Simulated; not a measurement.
**Collinear magnetic orders of VOF2**

Does VOF2 prefer parallel or opposed moments?

Main program and level: unnamed code; PBE with U = 3.2 eV on V d; plane-wave spin-polarised DFT, collinear, default PAW files, self-consistent single point.

### Step 1. Starting point

It takes space group C2 (No. 5, monoclinic). The conventional cell has a = 10.115 Å, b = 3.732 Å, c = 3.085 Å, α = 90.00°, β = 107.03°, γ = 90.00°. Nearest to V lie 2 O at 1.68 to 2.05 Å and 4 F at 1.99 Å. Nearest to O lie 2 V at 1.68 to 2.05 Å. Nearest to F lie 2 V at 1.99 Å. Farther neighbours and most contacts between anions are not listed.

### Step 2. Order 1, typed as ferro +

The first start has every moment pointing the same way.

Contents of input.yaml:

```yaml
crystal:
  lattice:
    - [5.057731179, -1.8659330577, 0.0]
    - [5.057731179, 1.8659330577, 0.0]
    - [-0.9037214235, 0.0, 2.9498066223]
  atoms:
    - { symbol: V, position: [0.0311365, 0.9688635, 0.0], spin: 2.0 }
    - { symbol: O, position: [0.4817535, 0.5182465, 0.0] }
    - { symbol: F, position: [0.84828075, 0.89373875, 0.37618525] }
    - { symbol: F, position: [0.10626125, 0.15171925, 0.62381475] }
magnetization:
  spin_polarized: true
kpoints:
  mp_grid: { grid: [8, 8, 10] }
hamiltonian:
  xc: pbe
  hubbard: { sites: [{ species: V, l: d, u_eff: 3.2 }] }
scf:
  occupations: { method: fermi_dirac, width: 0.1 }
checkpoint:
  write: ground.run
  compress: false
  write_wavefunctions: false
  write_every: 100000
```

On the command line:

```bash
dft run input.yaml --threads 2 --pin off --max-ram 5120MiB --backend cpu --events-out ev --progress --plain --runs-dir out
```

Numbers of over 12 decimals in the logs are rounded to 6 here.

What it wrote:

```text
V: projections on atomic orbitals take those of the free atom [Ne] 3s2 3p6 3d3 4s2, of charge +0.00 (hamiltonian.pseudopotentials.projection_atoms); the dataset's partial waves leave at most 5.8e-7 of an orbital's norm unspanned inside its sphere
O: projections on atomic orbitals take those of the free atom [He] 2s2 2p4, of charge +0.00 (hamiltonian.pseudopotentials.projection_atoms); the dataset's partial waves leave at most 1.9e-8 of an orbital's norm unspanned inside its sphere
F: projections on atomic orbitals take those of the free atom [He] 2s2 2p5, of charge +0.00 (hamiltonian.pseudopotentials.projection_atoms); the dataset's partial waves leave at most 1.6e-8 of an orbital's norm unspanned inside its sphere
Engine: dft, aarch64-unknown-linux-gnu
Pseudopotentials: kind: paw
Pseudopotential: V, paw, valence charge 13, recommended cutoff 420 eV (normal), V.paw
Pseudopotential: O, paw, valence charge 6, recommended cutoff 420 eV (normal), O.paw
Pseudopotential: F, paw, valence charge 7, recommended cutoff 420 eV (normal), F.paw
Functional definition: PBE
  parameter kappa = 0.804
  parameter beta = 0.066725
  exchange = pbe_x(kappa = kappa, mu = beta*pi^2/3)
  correlation = pbe_c(beta = beta)
Crystal: 4 atoms, lattice volume = 55.677 Å³
Basis set: ecut = 420 eV, 1091 PW (Γ)
Bands: 22, of which v1, the nominal top of the filled ones, is band 17 counted from 1 (16 counted from 0)
Symmetry: 2 space group operations
Space group: C2 (ITA 5), of the structure as read, at distance tolerance 3.8e-5 Å
Magnetic group: BNS 5.13 (UNI 20), of the structure as read, at distance tolerance 3.8e-5 Å
k-points: 186 of 640 (time reversal used)
Non-local potential: V, projectors of the file, l = 0: 3, l = 1: 2, l = 2: 3, l = 3: 1
Non-local potential: O, projectors of the file, l = 0: 2, l = 1: 2, l = 2: 1
Non-local potential: F, projectors of the file, l = 0: 2, l = 1: 2, l = 2: 1
PAW form: soft (Blöchl's): semilocal exchange-correlation on the pseudo side does not see the compensation charge
PAW one-centre angular grid: V, 590 points (default); XC on 64 Gauss nodes
PAW one-centre angular grid: O, 110 points (default); XC on 64 Gauss nodes
PAW one-centre angular grid: F, 110 points (default); XC on 64 Gauss nodes
Initial density: superposition of atomic densities (chi_scale 0.1, normalization cell, long waves kept (reshape's long-wave potential 0.17 eV rms))
Starting moments: Σ|m| = 2 μB on 1 of 4 sites
Initial wavefunctions: pseudopotential atomic-orbital guess
Functional: x = pbe(κ = 0.804, μ = 0.219515), c = pbe(β = 0.066725)
SCF iter   1: F=—  HF=-5103.846276 eV  |F-HF|=—  |Δ(HF+E_count)|=         —  Δρ=2.37e-1 (↑2.37e-1 ↓1.63e-1)  dr2=1.09e2  dr2_m=8.78e-1  M=1.730 μB ∫|m|=3.233 μB  β_m=1.00  ethr=3.10e-3  ⟨swp⟩=5.6  Hψ=36561  notcnv=0
preconditioner: auto → none  [metal: Δε(μ)=0.001 eV  Ē_g=10.529 eV  σ=0.100 eV  W_gap=0.00  n_scr=10 (ndim 8)  ℏωp=24.9 eV  f_vac=0.176  D(μ)=4.45/eV (n_scr^D=50)  sad-step TF]
SCF iter   2: F=—  HF=-5097.026948 eV  |F-HF|=—  |Δ(HF+E_count)|=    6.82e0  Δρ=1.10e-1 (↑1.10e-1 ↓5.08e-2)  dr2=8.08e0  dr2_m=1.31e0  M=1.000 μB ∫|m|=1.608 μB  β_m=0.30  ethr=3.10e-3  ⟨swp⟩=4.0  Hψ=23762  notcnv=0
preconditioner: auto → Kerker (q_TF=auto, 2.501 Å⁻¹)  [metal: Δε(μ)=0.007 eV  Ē_g=13.494 eV  σ=0.100 eV  W_gap=0.02  n_scr=10 (ndim 8)  ℏωp=24.9 eV  f_vac=0.144  D(μ)=2.77/eV (n_scr^D=32)]
spin=Collinear: Kerker preconditioning applied to the charge; magnetization (m = ρ↑ − ρ↓) channel mixes plain (no charge-response kernel on spin).
SCF iter   3: F=—  HF=-5096.185788 eV  |F-HF|=—  |Δ(HF+E_count)|=   8.41e-1  Δρ=6.12e-2 (↑6.12e-2 ↓2.87e-2)  dr2=1.77e0  dr2_m=5.78e-1  M=1.000 μB ∫|m|=1.838 μB  β_m=0.30  ethr=3.10e-3  ⟨swp⟩=2.1  Hψ=18856  notcnv=0  defer=186
SCF iter   4: F=—  HF=-5096.224455 eV  |F-HF|=—  |Δ(HF+E_count)|=   3.87e-2  Δρ=3.09e-2 (↑3.09e-2 ↓2.41e-2)  dr2=6.96e-1  dr2_m=2.74e-1  M=1.000 μB ∫|m|=1.907 μB  β_m=1.00  ethr=3.10e-3  ⟨swp⟩=2.7  Hψ=17654  notcnv=0  defer=186
SCF iter   5: F=—  HF=-5096.293618 eV  |F-HF|=—  |Δ(HF+E_count)|=   6.92e-2  Δρ=1.17e-2 (↑8.92e-3 ↓1.17e-2)  dr2=2.75e-1  dr2_m=5.20e-3  M=1.000 μB ∫|m|=1.805 μB  β_m=0.30  ethr=2.11e-3  ⟨swp⟩=2.8  Hψ=17003  notcnv=0  defer=145
SCF iter   6: F=—  HF=-5096.335909 eV  |F-HF|=—  |Δ(HF+E_count)|=   4.23e-2  Δρ=1.02e-2 (↑6.38e-3 ↓1.02e-2)  dr2=1.41e-1  dr2_m=4.64e-3  M=1.000 μB ∫|m|=1.790 μB  β_m=0.30  ethr=8.34e-4  ⟨swp⟩=2.2  Hψ=11400  notcnv=0  defer=116
Mixer restart at iter 6: flushing history
spin-set hold released at iteration 6 (site moments contracting): the magnetisation degrees of freedom join the quasi-Newton model from the next iteration; the mixer history was flushed
SCF iter   7: F=—  HF=-5096.374825 eV  |F-HF|=—  |Δ(HF+E_count)|=   3.89e-2  Δρ=6.54e-3 (↑6.54e-3 ↓5.77e-3)  dr2=6.20e-2  dr2_m=9.56e-3  M=1.000 μB ∫|m|=1.701 μB  β_m=0.50  ethr=4.27e-4  ⟨swp⟩=2.0  Hψ=12315  notcnv=0  defer=107
SCF iter   8: F=—  HF=-5096.421259 eV  |F-HF|=—  |Δ(HF+E_count)|=   4.64e-2  Δρ=4.86e-3 (↑4.86e-3 ↓4.52e-3)  dr2=3.61e-2  dr2_m=7.52e-3  M=1.000 μB ∫|m|=1.637 μB  β_m=0.75  ethr=1.88e-4  ⟨swp⟩=1.3  Hψ=8327  notcnv=0  defer=107
SCF iter   9: F=—  HF=-5096.453770 eV  |F-HF|=—  |Δ(HF+E_count)|=   3.25e-2  Δρ=3.63e-3 (↑3.63e-3 ↓2.51e-3)  dr2=1.70e-2  dr2_m=2.98e-3  M=1.000 μB ∫|m|=1.486 μB  β_m=0.87  ethr=1.09e-4  ⟨swp⟩=2.5  Hψ=16231  notcnv=0  defer=107
SCF iter  10: F=—  HF=-5096.456274 eV  |F-HF|=—  |Δ(HF+E_count)|=   2.50e-3  Δρ=2.17e-3 (↑1.49e-3 ↓2.17e-3)  dr2=5.90e-3  dr2_m=5.10e-4  M=1.000 μB ∫|m|=1.439 μB  β_m=0.93  ethr=5.15e-5  ⟨swp⟩=2.1  Hψ=13145  notcnv=0  defer=107
SCF iter  11: F=—  HF=-5096.456400 eV  |F-HF|=—  |Δ(HF+E_count)|=   1.27e-4  Δρ=5.34e-4 (↑5.34e-4 ↓3.98e-4)  dr2=6.32e-4  dr2_m=2.41e-5  M=1.000 μB ∫|m|=1.387 μB  β_m=0.97  ethr=1.79e-5  ⟨swp⟩=2.1  Hψ=14708  notcnv=0  defer=88
SCF iter  12: F=—  HF=-5096.456335 eV  |F-HF|=—  |Δ(HF+E_count)|=   6.53e-5  Δρ=1.80e-4 (↑1.79e-4 ↓1.80e-4)  dr2=6.79e-5  dr2_m=8.02e-6  M=1.000 μB ∫|m|=1.385 μB  β_m=0.98  ethr=1.91e-6  ⟨swp⟩=2.3  Hψ=12119  notcnv=0  defer=88
SCF iter  13: F=—  HF=-5096.456329 eV  |F-HF|=—  |Δ(HF+E_count)|=   6.43e-6  Δρ=1.85e-4 (↑1.85e-4 ↓5.03e-5)  dr2=3.07e-5  dr2_m=3.37e-6  M=1.000 μB ∫|m|=1.387 μB  β_m=0.99  ethr=2.06e-7  ⟨swp⟩=2.0  Hψ=11755  notcnv=0  defer=88
SCF iter  14: F=—  HF=-5096.456328 eV  |F-HF|=—  |Δ(HF+E_count)|=   9.22e-7  Δρ=8.05e-5 (↑8.05e-5 ↓3.17e-5)  dr2=3.07e-6  dr2_m=1.34e-6  M=1.000 μB ∫|m|=1.388 μB  β_m=1.00  ethr=9.31e-8  ⟨swp⟩=1.6  Hψ=9446  notcnv=0  defer=88
SCF iter  15: F=—  HF=-5096.456329 eV  |F-HF|=—  |Δ(HF+E_count)|=   1.29e-6  Δρ=2.31e-5 (↑2.31e-5 ↓1.99e-5)  dr2=8.82e-7  dr2_m=2.00e-8  M=1.000 μB ∫|m|=1.390 μB  β_m=1.00  ethr=9.29e-9  ⟨swp⟩=2.1  Hψ=13794  notcnv=0  defer=88
SCF iter  16: F=—  HF=-5096.456329 eV  |F-HF|=—  |Δ(HF+E_count)|=   1.44e-8  Δρ=1.88e-5 (↑1.88e-5 ↓8.43e-6)  dr2=3.90e-7  dr2_m=2.68e-8  M=1.000 μB ∫|m|=1.390 μB  β_m=0.90  ethr=2.67e-9  ⟨swp⟩=2.8  Hψ=14609  notcnv=0  defer=88
SCF iter  17: F=—  HF=-5096.456329 eV  |F-HF|=—  |Δ(HF+E_count)|=   1.28e-8  Δρ=1.02e-5 (↑1.02e-5 ↓4.77e-6)  dr2=1.27e-7  dr2_m=6.95e-9  M=1.000 μB ∫|m|=1.390 μB  β_m=0.95  ethr=1.18e-9  ⟨swp⟩=1.0  Hψ=8096  notcnv=0  defer=88
SCF iter  18: F=-5096.456329 eV  HF=-5096.456329 eV  |F-HF|=1.99e-8  |Δ(HF+E_count)|=   5.70e-9  Δρ=4.05e-6 (↑4.05e-6 ↓2.00e-6)  dr2=2.26e-8  dr2_m=6.95e-10  M=1.000 μB ∫|m|=1.390 μB  ethr=3.03e-10  ⟨swp⟩=2.0  Hψ=15758  notcnv=0
SCF 1 converged in 18 iterations: F = -5096.456329 eV  dr2 = 2.26e-8
  greatest PAW one-centre occupation: 1.000 electrons in one spin orbital (limit 2), on the V atom at site 0 (counted from 0), in its partial waves of l = 0
SCF converged after 18 iterations
Magnetization: 1.0000 μB (17.0000 up, 16.0000 down)
Absolute magnetization: 1.3914 μB (∫|ρ↑−ρ↓|, with the PAW one-centre terms)
Spin contamination: 0.0277 ħ² per cell (⟨S²⟩ above its minimum at these occupations)
Per-site moments (μB) at R_I (Å): [(0.800258, 0.693677), (-0.140955, 0.693677), (-0.000472051, 0.822484), (-0.000472051, 0.822484)]
Free energy (F): -5096.456329 eV
Harris-Foulkes:  -5096.456329 eV  (|F-HF|=1.99e-8)
Internal energy: -5096.456321 eV  (E = F + TS)
E sigma→0 (E₀):  -5096.456325 eV
Entropy (-TS):   -0.000008 eV (-0.002 meV/atom)
Fermi energy:    3.558002 eV
--- Per-component energies (eV) ---
  E_band       = -445.145132
  E_kinetic    = 917.190364
  E_local      = -3607.015081  (includes V_loc(G=0)·N_el)
  E_nonlocal   = 144.681701
  E_hartree    = 1459.877302
  E_xc         = -361.428278
  E_vxc        = -460.680533  (∫ρ·V_xc dr)
  E_hubbard    = 2.482585  (on-site DFT+U / exact-exchange correction)
  E_vhub       = 0.045492  (the Hubbard potential's part of the band-sum identity)
  E_paw        = -1668.033287  (= ΣΔE_a)
  E_vpaw       = -359.124152  (= ΣTr[D̂ρ^β])
  E_aug_tail   = 0.006823  (compensation charges beyond the density's cutoff)
  E_ewald      = -1984.218449
  E_smearing   = -0.000008  (= −TS)
  E_closure    = 0.000000  (closes the sum)
  Σ components = -5096.456329   (vs F -5096.456329, Δ=0.00e0)
Occupation matrices written to <dir>
```

The job ended after 32 s (2 threads of Arm Neoverse V2, shared host; peak memory 0.74 GiB).

Site moment by atom:

| atom | site moment (μB) |
| --- | --- |
| V1 | 0.800 |
| O2 | -0.141 |
| F3 | 0.000 |
| F4 | 0.000 |

The run ends ferromagnetic, with moments up to 0.800 μB.

### Step 3. Run 2 (antiferro q=(1/2,1/2,0) +−)

Wavevectors q are in fractions of the reciprocal vectors of the first cell as typed.

Opposed moments come next; the k mesh has the same density, so that energies compare.

The shells start from the occupation matrices of the lowest run so far, in the hope that the orders share one orbital state.

The cell is doubled to 8 atoms to hold this order.

Contents of input.yaml:

```yaml
crystal:
  lattice:
    - [10.115462358, -3.7318661154, 0.0]
    - [10.115462358, 0.0, 0.0]
    - [-0.9037214235, 0.0, 2.9498066223]
  atoms:
    - { symbol: V, position: [0.5311365, 0.9688635, 0.0], spin: 2.0 }
    - { symbol: V, position: [0.0311365, 0.9688635, 0.0], spin: -2.0 }
    - { symbol: O, position: [0.9817535, 0.5182465, 0.0] }
    - { symbol: O, position: [0.4817535, 0.5182465, 0.0] }
    - { symbol: F, position: [0.977271, 0.89373875, 0.37618525] }
    - { symbol: F, position: [0.477271, 0.89373875, 0.37618525] }
    - { symbol: F, position: [0.977271, 0.15171925, 0.62381475] }
    - { symbol: F, position: [0.477271, 0.15171925, 0.62381475] }
magnetization:
  spin_polarized: true
kpoints:
  mp_grid: { grid: [4, 8, 10] }
hamiltonian:
  xc: pbe
  hubbard:
    occupation_matrices:
      a0_more:
        matrix:
          - [0.5985, 0.2972, 0.0, -0.1933, 0.0]
          - [0.2972, 0.4478, 0.0, -0.211, 0.0]
          - [0.0, 0.0, 0.3029, 0.0, 0.0072]
          - [-0.1933, -0.211, 0.0, 0.4921, 0.0]
          - [0.0, 0.0, 0.0072, 0.0, 0.2816]
      a0_less:
        matrix:
          - [0.166, -0.0439, 0.0, 0.0944, 0.0]
          - [-0.0439, 0.1474, 0.0, 0.0399, 0.0]
          - [0.0, 0.0, 0.2085, 0.0, 0.0035]
          - [0.0944, 0.0399, 0.0, 0.232, 0.0]
          - [0.0, 0.0, 0.0035, 0.0, 0.198]
    sites:
      - { site: 0, l: d, u_eff: 3.2, starting_ns: [{ spin: up, occupation_matrix: a0_more }, { spin: down, occupation_matrix: a0_less }] }
      - { site: 1, l: d, u_eff: 3.2, starting_ns: [{ spin: up, occupation_matrix: a0_less }, { spin: down, occupation_matrix: a0_more }] }
scf:
  occupations: { method: fermi_dirac, width: 0.1 }
  lower_state_search: "off"
checkpoint:
  write: ground.run
  compress: false
  write_wavefunctions: false
  write_every: 100000
```

What it wrote:

```text
basis.fft_grid_basis auto: the FFT boxes are laid along the combinations [[1, -1, 0], [0, 1, 1], [0, 0, 1]] of the cell's own vectors, 3.732, 9.673 and 3.085 Å long. The dense box has 25×72×24 points. Along the cell's own vectors, as sized, it would have 75×72×24, 3.00 times as many. basis.fft_grid_basis: typed keeps the cell's own vectors: state it where this run's energies or levels are differenced outside the engine with another run's, or held beside a run that keeps those vectors.
[...]
Crystal: 8 atoms, lattice volume = 111.354 Å³
Basis set: ecut = 420 eV, 2169 PW (Γ), FFT grids on a1−a2, a2+a3, a3
Bands: 43, of which v1, the nominal top of the filled ones, is band 33 counted from 1 (32 counted from 0)
Symmetry: 2 space group operations
[...]
k-points: 106 of 320 (time reversal used)
[...]
Starting moments: Σ|m| = 4 μB on 2 of 8 sites
Starting magnetic order: antiferromagnet; a translation exchanges its spin sublattices: spin-degenerate at every k-point
[...]
the translation (0.5, 0, 0) carries every atom to within crystal.symmetry.tolerance of an atom of its element with the starting moment reversed, but both spin channels are solved: the dense FFT box has an odd point count along it
SCF iter   1: F=—  HF=-10207.079623 eV  |F-HF|=—  |Δ(HF+E_count)|=         —  Δρ=1.93e-1 (↑1.93e-1 ↓1.93e-1)  dr2=2.01e2  dr2_m=8.03e-1  M=0.000 μB ∫|m|=5.250 μB  β_m=1.00  ethr=3.10e-3  ⟨swp⟩=6.6  Hψ=36323  notcnv=0
[...]
SCF iter   2: F=—  HF=-10195.805394 eV  |F-HF|=—  |Δ(HF+E_count)|=    1.13e1  Δρ=8.24e-2 (↑8.24e-2 ↓8.24e-2)  dr2=1.70e1  dr2_m=1.80e0  M=0.000 μB ∫|m|=2.644 μB  β_m=0.30  ethr=3.10e-3  ⟨swp⟩=4.1  Hψ=26398  notcnv=0  defer=6
[...]
spin=Collinear: Resta preconditioning applied to the charge; magnetization (m = ρ↑ − ρ↓) channel mixes plain (no charge-response kernel on spin).
SCF iter   3: F=—  HF=-10193.197312 eV  |F-HF|=—  |Δ(HF+E_count)|=    2.61e0  Δρ=4.22e-2 (↑4.22e-2 ↓4.22e-2)  dr2=3.00e0  dr2_m=7.30e-1  M=0.000 μB ∫|m|=2.925 μB  β_m=0.30  ethr=3.10e-3  ⟨swp⟩=3.1  Hψ=20851  notcnv=0  defer=212
[...]
SCF iter  20: F=-10192.912796 eV  HF=-10192.912796 eV  |F-HF|=8.57e-10  |Δ(HF+E_count)|=   1.05e-7  Δρ=1.94e-6 (↑1.94e-6 ↓1.86e-6)  dr2=3.79e-9  dr2_m=2.89e-9  M=0.000 μB ∫|m|=2.780 μB  ethr=1.52e-10  ⟨swp⟩=1.0  Hψ=24168  notcnv=0
SCF 1 converged in 20 iterations: F = -10192.912796 eV  dr2 = 3.79e-9
[...]
SCF converged after 20 iterations
Magnetization: 0.0000 μB (33.0000 up, 33.0000 down)
Absolute magnetization: 2.7822 μB (∫|ρ↑−ρ↓|, with the PAW one-centre terms)
[...]
Per-site moments (μB) at R_I (Å): [(0.800234, 0.693677), (-0.800224, 0.693677), (-0.140919, 0.693677), (0.140918, 0.693677), (0.000388829, 0.822484), (-0.000391077, 0.822484), (0.000388829, 0.822484), (-0.000391077, 0.822484)]
Free energy (F): -10192.912796 eV
[...]
Internal energy: -10192.912781 eV  (E = F + TS)
E sigma→0 (E₀):  -10192.912788 eV
Entropy (-TS):   -0.000015 eV (-0.002 meV/atom)
Fermi energy:    3.557751 eV
[...]
--- Specified on-site occupations, and those of the state reported ---
  electrons in the specified blocks: 6.1496 specified, 6.1496 found
  site 0 (l=d) ↓: largest change of an orbital's occupation 0.0001; electrons 0.9519 specified, 0.9518 found; spectral distance 0.0001
  site 1 (l=d) ↑: largest change of an orbital's occupation 0.0001; electrons 0.9519 specified, 0.9518 found; spectral distance 0.0001
[...]
Occupation matrices written to <dir>
```

Wall time 1.7 min (2 threads); peak memory 1 GiB; 3.4 min of CPU time.

Site moment by atom:

| atom | site moment (μB) |
| --- | --- |
| V1 | 0.800 |
| V2 | -0.800 |
| O3 | -0.141 |
| O4 | 0.141 |
| F5 | 0.000 |
| F6 | 0.000 |
| F7 | 0.000 |
| F8 | 0.000 |

The run ends antiferromagnetic, with moments up to 0.800 μB.

### Step 4. Order 3, typed as antiferro q=(0,0,1/2) +−

The density is converged from the given moments; the state reached depends on that start.

The shells start from the occupation matrices of the lowest run so far, in the hope that the orders share one orbital state.

The cell is doubled to 8 atoms to hold this order.

This run holds the same structure in another cell (a 10.782 → 5.391 Å, b 10.115 → 5.391 Å, c 3.085 → 6.170 Å, α 107.0 → 106.0°, γ 20.3 → 40.5°).

Contents of input.yaml:

```yaml
crystal:
  lattice:
    - [5.057731179, -1.8659330577, 0.0]
    - [5.057731179, 1.8659330577, 0.0]
    - [-1.807442847, 0.0, 5.8996132446]
  atoms:
    - { symbol: V, position: [0.0311365, 0.9688635, 0.0], spin: 2.0 }
    - { symbol: V, position: [0.0311365, 0.9688635, 0.5], spin: -2.0 }
    - { symbol: O, position: [0.4817535, 0.5182465, 0.0] }
    - { symbol: O, position: [0.4817535, 0.5182465, 0.5] }
    - { symbol: F, position: [0.84828075, 0.89373875, 0.188092625] }
    - { symbol: F, position: [0.84828075, 0.89373875, 0.688092625] }
    - { symbol: F, position: [0.10626125, 0.15171925, 0.311907375] }
    - { symbol: F, position: [0.10626125, 0.15171925, 0.811907375] }
magnetization:
  spin_polarized: true
kpoints:
  mp_grid: { grid: [8, 8, 5] }
hamiltonian:
  xc: pbe
  hubbard:
    occupation_matrices:
      a0_more:
        matrix:
          - [0.5985, 0.2972, 0.0, -0.1933, 0.0]
          - [0.2972, 0.4478, 0.0, -0.211, 0.0]
          - [0.0, 0.0, 0.3029, 0.0, 0.0072]
          - [-0.1933, -0.211, 0.0, 0.4921, 0.0]
          - [0.0, 0.0, 0.0072, 0.0, 0.2816]
      a0_less:
        matrix:
          - [0.166, -0.0439, 0.0, 0.0944, 0.0]
          - [-0.0439, 0.1474, 0.0, 0.0399, 0.0]
          - [0.0, 0.0, 0.2085, 0.0, 0.0035]
          - [0.0944, 0.0399, 0.0, 0.232, 0.0]
          - [0.0, 0.0, 0.0035, 0.0, 0.1979]
    sites:
      - { site: 0, l: d, u_eff: 3.2, starting_ns: [{ spin: up, occupation_matrix: a0_more }, { spin: down, occupation_matrix: a0_less }] }
      - { site: 1, l: d, u_eff: 3.2, starting_ns: [{ spin: up, occupation_matrix: a0_less }, { spin: down, occupation_matrix: a0_more }] }
scf:
  occupations: { method: fermi_dirac, width: 0.1 }
  lower_state_search: "off"
checkpoint:
  write: ground.run
  compress: false
  write_wavefunctions: false
  write_every: 100000
```

What it wrote:

```text
[...]
Crystal: 8 atoms, lattice volume = 111.354 Å³
Basis set: ecut = 420 eV, 2187 PW (Γ)
Bands: 43, of which v1, the nominal top of the filled ones, is band 33 counted from 1 (32 counted from 0)
Symmetry: 2 space group operations
[...]
k-points: 93 of 320 (time reversal used)
[...]
Starting moments: Σ|m| = 4 μB on 2 of 8 sites
[...]
Free energy (F): -10192.898816 eV
[...]
Internal energy: -10192.898804 eV  (E = F + TS)
E sigma→0 (E₀):  -10192.898810 eV
Entropy (-TS):   -0.000012 eV (-0.001 meV/atom)
Fermi energy:    3.545915 eV
[...]
--- Specified on-site occupations, and those of the state reported ---
  electrons in the specified blocks: 6.1494 specified, 6.1473 found
[...]
Occupation matrices written to <dir>
[key lines of the parts left out:]
SCF converged after 20 iterations
Magnetization: -0.0000 μB (33.0000 up, 33.0000 down)
```

Wall time 67 s (2 threads); peak memory 0.96 GiB; 2.2 min of CPU time.

Site moment by atom:

| atom | site moment (μB) |
| --- | --- |
| V1 | 0.789 |
| V2 | -0.789 |
| O3 | -0.135 |
| O4 | 0.135 |
| F5 | 0.000 |
| F6 | 0.000 |
| F7 | 0.000 |
| F8 | 0.000 |

The run ends antiferromagnetic, with moments up to 0.789 μB, 1.73 meV an atom above the first run in free energy.

[end of part 1 of 2]

[Logs and program files are shortened in this print: banners, set-up blocks, solver, clock and traceback lines can be left out without a mark of their own.]

[Logs are printed without paths, hosts, clocks, repeated set-up lines and the standing remarks that a program may print on its own settings, such as how far it seeks lower states.]

[Hosts, paths, dates, database ids (printed as entryN), source tags and the programs' standing remarks are cut or masked in the printed files.]

[Where a cell is said to come from a database of computed structures, the database is the Materials Project.]
